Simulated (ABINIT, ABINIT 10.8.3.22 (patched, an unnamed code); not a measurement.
**KF (Carobbiite): G0W0 on several meshes in ABINIT**

Aim: the GW shift of KF (Carobbiite) against the k mesh.

Program: ABINIT 10.8.3.22 (patched build). Level of theory: LDA and many-body steps on it, plane waves. Results are calculated unless marked as measured.

Report form: the programs' logs are mostly left out.

**1. The starting structure**

It takes space group Fm-3m (No. 225, cubic). The conventional cell has a = 5.344 Å, b = 5.344 Å, c = 5.344 Å, α = 90.00°, β = 90.00°, γ = 90.00°. Nearest to K lie 6 F at 2.67 Å. F has 6 K at 2.67 Å nearest. Farther neighbours and most contacts between anions are not listed.

The cell and positions come from the Crystallography Open Database and are kept as given unless a step says otherwise.

**2. Empty states on the mesh, 4×4×4 mesh, 102 bands**

This step: ABINIT 10.8.3.22 (patched build); DFT, LDA, plane waves, norm-conserving pseudopotentials.

The sums over transitions need many empty states on a uniform mesh; this step solves for them.

Input file run.abi:

```
acell 3*1.0 Angstrom
rprim 
  -0.000000000000 2.671850000000 2.671850000000
  2.671850000000 -0.000000000000 2.671850000000
  2.671850000000 2.671850000000 0.000000000000
ntypat 2
znucl 19 9
natom 2
typat 1 2
xred 
  0.000000000000 0.000000000000 0.000000000000
  0.500000000000 0.500000000000 0.500000000000
pp_dirpath "pseudos"
pseudos "K.upf, F.upf"
ecut 36
ngkpt 4 4 4
nshiftk 1
shiftk 0 0 0
kptopt 1
chksymbreak 0
iscf -2
irdden 1
istwfk *1
nband 102
nbdbuf 8
tolwfr 1e-09
nstep 60
prtvol 0
indata_prefix "in"
outdata_prefix "out"
tmpdata_prefix "tmp"
```

Launch:

```console
abinit run.abi > log
```

It took 53 s on 1 MPI rank of Arm Neoverse V1, shared host; peak memory 0.09 GiB.

This step gave:

- gap: 5.822 eV
- k of the valence top: 0, 0, 0
- k of the conduction bottom: 0, 0, 0
- least direct gap: 5.822 eV
- k points computed: 8
- lowest point of the top converged band, above the valence top: 93.5193 eV

On this mesh the gap is 5.822 eV.

The density comes from a self-consistent run that is not shown.

**3. Screening, 4×4×4 mesh, 43 bands, screening to 114.3 eV**

The RPA dielectric matrix is built and inverted for each q.

This step: RPA screening on LDA, plane waves, norm-conserving pseudopotentials.

Changes to run.abi since step 2:

```diff
@@ -20,10 +20,11 @@
 chksymbreak 0
-iscf -2
-irdden 1
 istwfk *1
-nband 102
-nbdbuf 8
-tolwfr 1e-09
-nstep 60
-prtvol 0
+occopt 1
+irdwfk 1
+optdriver 3
+nband 43
+ecuteps 4.2
+inclvkb 2
+awtr 1
+symchi 1
 indata_prefix "in"
```

Launch:

```console
abinit run.abi > log
```

Wall time 14 s (1 MPI rank); peak memory 0.16 GiB.

This step gave:

| Quantity | Value |
| --- | --- |
| ε∞ with local fields, on this mesh, along the program's q direction | 1.950 |
| the same without local fields | 2.152 |
| plasma frequency | 24.05 eV |
| plane waves in the screening matrix | 113 |

Local fields lower ε∞ by 9 %. On a Γ-centred mesh this coarse the value itself is usually too large, while a short band sum pulls it down.

**4. 4×4×4**

The self-energy is evaluated for the states that the input lists, and the levels follow from it, in one-shot runs by the linearised quasiparticle equation.

This step: G0W0 on LDA, plane waves, norm-conserving pseudopotentials.

Changes to run.abi since step 3:

```diff
@@ -23,8 +23,15 @@
 irdwfk 1
-optdriver 3
+optdriver 4
 nband 43
+gwcalctyp 0
+ecutsigx 36
+symsigma 1
+nkptgw 1
+kptgw 
+  0.0000000000 0.0000000000 0.0000000000
+bdgw 
+  6 12
 ecuteps 4.2
-inclvkb 2
-awtr 1
-symchi 1
+irdscr 1
+ppmodel 1
 indata_prefix "in"
```

Launch:

```console
abinit run.abi > log
```

The job ended after 4.2 s (1 MPI rank; peak memory 0.18 GiB).

This step gave:

```yaml
g0w0_gap_on_the_points_computed: 9.829 eV
starting_gap_on_the_mesh: 5.822 eV
k_of_the_valence_top: 0, 0, 0
k_of_the_conduction_bottom: 0, 0, 0
z_at_the_valence_top: 0.808
z_at_the_conduction_bottom: 0.896
least_direct_g0w0_gap_on_the_computed_points: 9.829 eV
```

The gap on the mesh goes from 5.82 eV to 9.83 eV, a correction of +4.01 eV.

**5. Empty states on the mesh, 6×6×6 mesh, 47 bands**

This step: DFT, LDA, plane waves, norm-conserving pseudopotentials.

Changes to run.abi since step 4:

```diff
@@ -15,3 +15,3 @@
 ecut 36
-ngkpt 4 4 4
+ngkpt 6 6 6
 nshiftk 1
@@ -20,18 +20,10 @@
 chksymbreak 0
+iscf -2
+irdden 1
 istwfk *1
-occopt 1
-irdwfk 1
-optdriver 4
-nband 43
-gwcalctyp 0
-ecutsigx 36
-symsigma 1
-nkptgw 1
-kptgw 
-  0.0000000000 0.0000000000 0.0000000000
-bdgw 
-  6 12
-ecuteps 4.2
-irdscr 1
-ppmodel 1
+nband 47
+nbdbuf 4
+tolwfr 1e-09
+nstep 60
+prtvol 0
 indata_prefix "in"
```

Launch:

```console
abinit run.abi > log
```

Elapsed: 34 s, on 1 MPI rank; peak memory 0.09 GiB.

This step gave:

```yaml
gap: 5.822 eV
k_of_the_valence_top: 0, 0, 0
k_of_the_conduction_bottom: 0, 0, 0
least_direct_gap: 5.822 eV
k_points_computed: 16
lowest_point_of_the_top_converged_band_above_the_valence_top: 49.54 eV
```

On this mesh the gap is 5.822 eV.

**6. Screening, 6×6×6 mesh, 43 bands, screening to 114.3 eV**

This step: RPA screening on LDA, plane waves, norm-conserving pseudopotentials.

Changes to run.abi since step 5:

```diff
@@ -20,10 +20,11 @@
 chksymbreak 0
-iscf -2
-irdden 1
 istwfk *1
-nband 47
-nbdbuf 4
-tolwfr 1e-09
-nstep 60
-prtvol 0
+occopt 1
+irdwfk 1
+optdriver 3
+nband 43
+ecuteps 4.2
+inclvkb 2
+awtr 1
+symchi 1
 indata_prefix "in"
```

Launch:

```console
abinit run.abi > log
```

Run time: 83 s. Hardware: 1 MPI rank; peak memory 0.27 GiB.

Numbers from this step:

| Quantity | Value |
| --- | --- |
| ε∞ with local fields, on this mesh, along the program's q direction | 1.949 |
| the same without local fields | 2.151 |
| plasma frequency | 24.05 eV |
| plane waves in the screening matrix | 113 |

**7. 6×6×6**

This step: G0W0 on LDA, plane waves, norm-conserving pseudopotentials.

Changes to run.abi since step 6:

```diff
@@ -23,8 +23,15 @@
 irdwfk 1
-optdriver 3
+optdriver 4
 nband 43
+gwcalctyp 0
+ecutsigx 36
+symsigma 1
+nkptgw 1
+kptgw 
+  0.0000000000 0.0000000000 0.0000000000
+bdgw 
+  6 12
 ecuteps 4.2
-inclvkb 2
-awtr 1
-symchi 1
+irdscr 1
+ppmodel 1
 indata_prefix "in"
```

Launch:

```console
abinit run.abi > log
```

It took 6.4 s on 1 MPI rank; peak memory 0.3 GiB.

Numbers from this step:

- G0W0 gap on the points computed: 9.848 eV
- starting gap on the mesh: 5.822 eV
- k of the valence top: 0, 0, 0
- k of the conduction bottom: 0, 0, 0
- Z at the valence top: 0.808
- Z at the conduction bottom: 0.896
- least direct G0W0 gap on the computed points: 9.848 eV

Against G0W0 in ABINIT (4×4×4 mesh, 43 bands, screening to 114.3 eV, Godby-Needs plasmon pole), the gap moves by +0.019 eV.

**8. Side by side**

Times are wall times on 1 MPI rank of Arm Neoverse V1, shared host, good to a factor of about two. A run's time includes the screening step that it read.

```tsv
run	mesh	bands	screening cutoff (eV)	DFT gap (eV)	gap on the mesh (eV)	direct (eV)	ε∞ used	time
4×4×4	4×4×4	43	114.3	5.822	9.829	9.829	1.95	18 s
6×6×6	6×6×6	43	114.3	5.822	9.848	9.848	1.95	90 s
```

**9. What came out**

```
4×4×4        : 9.829 eV
6×6×6        : 9.848 eV
known limits : not at the basis limit; coarse k mesh
```

What this shows: 6×6×6: +0.019 eV against 4×4×4. Bands and cutoff are finite, so the gap is not at the basis limit. The miss can reach some tenths of an eV and take either sign; the mesh is an error of its own. In the G0W0 runs levels were corrected at 1 k point alone, so a gap called «on the mesh» is the least over those, and an edge elsewhere would be missed. The 4×4×4 mesh is coarse for this cell, which bears on the long-range parts of exchange and screening.

[Paths, hosts, dates, memory and timing lines, banners, echoed tables and standing remarks are left out of the program output.]

[Logs are printed without paths, hosts, clocks, repeated set-up lines and the standing remarks that a program may print on its own settings, such as how far it seeks lower states.]

[Runs of the session that timed out or met a known fault of the program may be left out.]

[Hosts, paths, dates, database ids (printed as entryN), source tags and the programs' standing remarks are cut or masked in the printed files.]

[G0W0 gaps are taken among the corrected bands and points alone; a level outside them can change the order at an edge.]

[Where the unnamed code stands beside ABINIT at settings called matched, ABINIT's density can come from a denser mesh and the files from another edition; pairs whose starting gaps differed by over 0.03 eV were left out, so agreement reads better than it is.]
